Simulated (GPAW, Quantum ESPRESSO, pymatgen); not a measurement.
**Which functional reproduces the cell of GaCo?**

A determination of GaCo (Zeitschrift fuer Metallkunde 73 311 1982; from the Crystallography Open Database) has the symmetry Pm-3m by its coordinates and, in the standard setting, a = 2.8831 Å; the temperature isn't stated. Of 1 other database entry left by a screen for date, conditions and known doubts (one for each paper, copies merged, outliers from papers on other subjects dropped), 1 agrees within 0.3 % on the edges; its volume differs by -0.5 %. The runs start from another database entry of the same phase, one of these (a = 2.8780 Å). The calculations give a static lattice, without the thermal and zero-point expansion that the measured cell holds, so a cell somewhat smaller than measured can be the better one. The base settings aren't converged: a higher cutoff moves the PBE volume by +0.4 %. How near does each level of theory come, and at what cost?

Main program and level: Quantum ESPRESSO 7.5; plane-wave DFT, scalar-relativistic, without spin-orbit coupling; levels PBE, LDA, rVV10, rev-vdW-DF2 and PBE-D3(BJ), program as each step says.

Report form: the programs' logs are mostly left out.

### 1. The starting structure

The structure is cubic, space group Pm-3m (No. 221). The conventional cell has a = 2.878 Å, b = 2.878 Å, c = 2.878 Å, α = 90.00°, β = 90.00°, γ = 90.00°. Ga has 8 Co at 2.49 Å nearest. Nearest to Co lie 8 Ga at 2.49 Å. Farther neighbours are not listed.

As a file:

```cif
data_structure
_symmetry_space_group_name_H-M 'Pm-3m'
_symmetry_Int_Tables_number 221
_cell_length_a 2.8780
_cell_length_b 2.8780
_cell_length_c 2.8780
_cell_angle_alpha 90.000
_cell_angle_beta 90.000
_cell_angle_gamma 90.000
_cell_volume 23.84
loop_
_atom_site_label
_atom_site_type_symbol
_atom_site_symmetry_multiplicity
_atom_site_Wyckoff_symbol
_atom_site_fract_x
_atom_site_fract_y
_atom_site_fract_z
_atom_site_occupancy
Ga1 Ga 1 b 0.50000 0.50000 0.50000 1
Co1 Co 1 a 0.00000 0.00000 0.00000 1
```

### 2. PBE, the base run (Quantum ESPRESSO, GBRV 1.5 ultrasoft)

PBE is the base level; it sets the cell against which the other runs are read. The cutoff is 544 eV.

pw.in

```
&control
  calculation = 'vc-relax'
  pseudo_dir = './'
  outdir = './tmp'
  disk_io = 'none'
  tstress = .true.
  tprnfor = .true.
  forc_conv_thr = 3.89e-04
  etot_conv_thr = 1.0e-4
  nstep = 60
/
&system
  ibrav = 0
  nat = 2
  ntyp = 2
  ecutwfc = 40
  ecutrho = 240
  occupations = 'smearing'
  smearing = 'fd'
  degauss = 0.00367
  nspin = 2
  starting_magnetization(2) = 0.40
/
&electrons
  conv_thr = 1.0e-08
  mixing_beta = 0.4
  electron_maxstep = 120
/
&ions
/
&cell
  press_conv_thr = 0.15
/
ATOMIC_SPECIES
  Ga 69.723 ga_pbe_v1.4.uspp.F.UPF
  Co 58.933 co_pbe_v1.2.uspp.F.UPF
CELL_PARAMETERS angstrom
  2.87800000 0.00000000 0.00000000
  0.00000000 2.87800000 0.00000000
  0.00000000 0.00000000 2.87800000
ATOMIC_POSITIONS crystal
  Ga 0.50000000 0.50000000 0.50000000
  Co 0.00000000 0.00000000 0.00000000
K_POINTS automatic
  11 11 11 0 0 0
```

Command:

```bash
> OMP_NUM_THREADS=1 mpirun -n 4 pw.x -nk 4 -in pw.in > pw.x.log
```

Wall time 25 s (4 MPI ranks of Arm Neoverse V2, shared host); peak memory 0.28 GiB; 99 s of CPU time.

Little changed from the start: no atom moved by 0.005 Å and no cell edge by 0.1 %.

Quantum ESPRESSO ends a cell relaxation with one calculation on a basis chosen anew, whose energy isn't comparable with those of the walk. The program keeps the symmetry of the start, so no distortion to lower symmetry was tested.

Conventional cell: a = 2.8775 Å (-0.20 %); volume 11.912 Å³ an atom; the starting moments died out.

PBE: volume error -0.6 %.

### 3. LDA

The local density approximation comes next; it usually gives cells that are too small.

pw.in: that of step 2 with these lines changed.

```diff
@@ -34,4 +34,4 @@
 ATOMIC_SPECIES
-  Ga 69.723 ga_pbe_v1.4.uspp.F.UPF
-  Co 58.933 co_pbe_v1.2.uspp.F.UPF
+  Ga 69.723 ga_lda_v1.4.uspp.F.UPF
+  Co 58.933 co_lda_v1.2.uspp.F.UPF
 CELL_PARAMETERS angstrom
```

Run time: 31 s. Hardware: 4 MPI ranks; peak memory 0.27 GiB; 2 min of CPU time.

Conventional cell: a = 2.8060 Å (-2.67 %); volume 11.046 Å³ an atom; the starting moments died out.

LDA: volume error -7.8 %, against -0.6 % for PBE; the final pressure is +0.24 GPa.

The run started with spin, lost its moment and ended off zero pressure; the cause wasn't traced, so it is left out of the comparison.

### 4. rVV10

rVV10 joins a stiff exchange to a nonlocal correlation term; it runs on the PBE potentials.

pw.in: that of step 3 with these lines changed.

```diff
@@ -20,2 +20,3 @@
   degauss = 0.00367
+  input_dft = 'rvv10'
   nspin = 2
@@ -34,4 +35,4 @@
 ATOMIC_SPECIES
-  Ga 69.723 ga_lda_v1.4.uspp.F.UPF
-  Co 58.933 co_lda_v1.2.uspp.F.UPF
+  Ga 69.723 ga_pbe_v1.4.uspp.F.UPF
+  Co 58.933 co_pbe_v1.2.uspp.F.UPF
 CELL_PARAMETERS angstrom
```

Run time: 36 s. Hardware: 4 MPI ranks; peak memory 0.32 GiB; 2.4 min of CPU time.

Conventional cell: a = 2.8918 Å (+0.30 %); volume 12.091 Å³ an atom; the starting moments died out.

rVV10: volume error +0.9 %, against -0.6 % for PBE; the edges move by 0.50 % at most.

### 5. rev-vdW-DF2

rev-vdW-DF2 pairs the second vdW-DF kernel with a softer exchange; it runs on the PBE potentials.

pw.in: that of step 4 with these lines changed.

```diff
@@ -20,3 +20,3 @@
   degauss = 0.00367
-  input_dft = 'rvv10'
+  input_dft = 'vdw-df2-b86r'
   nspin = 2
```

Run time: 55 s. Hardware: 4 MPI ranks; peak memory 0.31 GiB; 3.7 min of CPU time.

Conventional cell: a = 2.8530 Å (-1.05 %); volume 11.611 Å³ an atom; the starting moments died out.

rev-vdW-DF2: volume error -3.1 %, against -0.6 % for PBE; the edges move by 0.85 % at most.

### 6. PBE (GPAW)

Another program, GPAW, with other potentials tests how much of the PBE result belongs to the implementation.

An ASE script drives it: GPAW 26.7.0, plane waves to 700 eV, k-mesh 11×11×11, Fermi–Dirac 0.05 eV, symmetry fixed, BFGS on atoms and cell to 0.01 eV/Å.

Command:

```bash
> OMP_NUM_THREADS=1 mpirun -n 4 gpaw python run.py > run.log
```

Conventional cell: a = 2.8910 Å (+0.28 %); volume 12.082 Å³ an atom; the starting moments died out.

PBE (GPAW): volume error +0.8 %, against -0.6 % for PBE; the edges move by 0.47 % at most; the base run's own cutoff isn't converged, which accounts for part at most of it.

### 7. PBE-D3(BJ)

A dispersion term is added to PBE, to see how much it pulls the cell in.

pw.in: that of step 5 with these lines changed.

```diff
@@ -20,3 +20,5 @@
   degauss = 0.00367
-  input_dft = 'vdw-df2-b86r'
+  vdw_corr = 'dft-d3'
+  dftd3_version = 4
+  dftd3_threebody = .false.
   nspin = 2
```

Command:

```bash
> OMP_NUM_THREADS=1 mpirun -n 4 pw.x -nk 4 -in pw.in > pw.x.log
```

It took 31 s on 4 MPI ranks; peak memory 0.31 GiB.

Conventional cell: a = 2.8455 Å (-1.30 %); volume 11.520 Å³ an atom; the starting moments died out.

PBE-D3(BJ): volume error -3.9 %, against -0.6 % for PBE; the edges move by 1.11 % at most.

### 8. All runs together

```tsv
run	Δa (%)	ΔV (%)	wall time
PBE	-0.20	-0.6	25 s
rVV10	+0.30	+0.9	36 s
rev-vdW-DF2	-1.05	-3.1	55 s
PBE (GPAW)	+0.28	+0.8	-
PBE-D3(BJ)	-1.30	-3.9	31 s
```

Quantum ESPRESSO times are on 4 MPI ranks of Arm Neoverse V2, shared host.

### 9. What came out

| Item | Value |
| --- | --- |
| measured volume | 11.983 Å³ an atom |
| range over the levels shown, base settings | -3.9 to +0.9 % |
| a, PBE | 2.8775 Å (measured 2.8831 Å) |

Among the levels shown here at base settings, second runs of a level in another program or with other potentials apart, nearest the measured volume is PBE (-0.6 %) and furthest PBE-D3(BJ) (-3.9 %). Thermal and zero-point motion add to the measured volume, from a few tenths of a percent in stiff or open networks to a few percent in soft salts, soft metals and crystals of the lightest elements, and a static lattice lacks it, so the fair target lies somewhat below the measured value, by an amount that wasn't calculated. The other entries differ from the reference by up to 0.5 % in volume. The order among levels that lie close together is therefore not settled, and convergence was looked at for the base level at most. Dispersion changes the volume by -3.3 points in PBE-D3(BJ). PBE (GPAW) lands +1.4 points from the PBE run in Quantum ESPRESSO; the base run's own cutoff isn't converged, which accounts for part at most of it. A further PBE run with a higher cutoff moved an edge by 0.12 % and the volume by +0.4 %, so the base settings aren't converged to better than that, and agreement or rank within it isn't safe. Among the Quantum ESPRESSO levels shown, wall times run from 25 s (PBE) to 55 s (rev-vdW-DF2); they depend on the number of relaxation steps and on a shared host as well as on the functional. The series held 13 more runs that this account leaves out, of which 1 used unsound settings on purpose and 3 others didn't finish. A further level at base settings is among them, so «nearest», «furthest» and the ranges hold for the levels shown alone.

[Logs are printed without paths, hosts, clocks, repeated set-up lines and the standing remarks that a program may print on its own settings, such as how far it seeks lower states.]

[Hosts, paths, dates, database ids (printed as entryN), source tags and the programs' standing remarks are cut or masked in the printed files.]

[Quantum ESPRESSO's closing line is left out.]
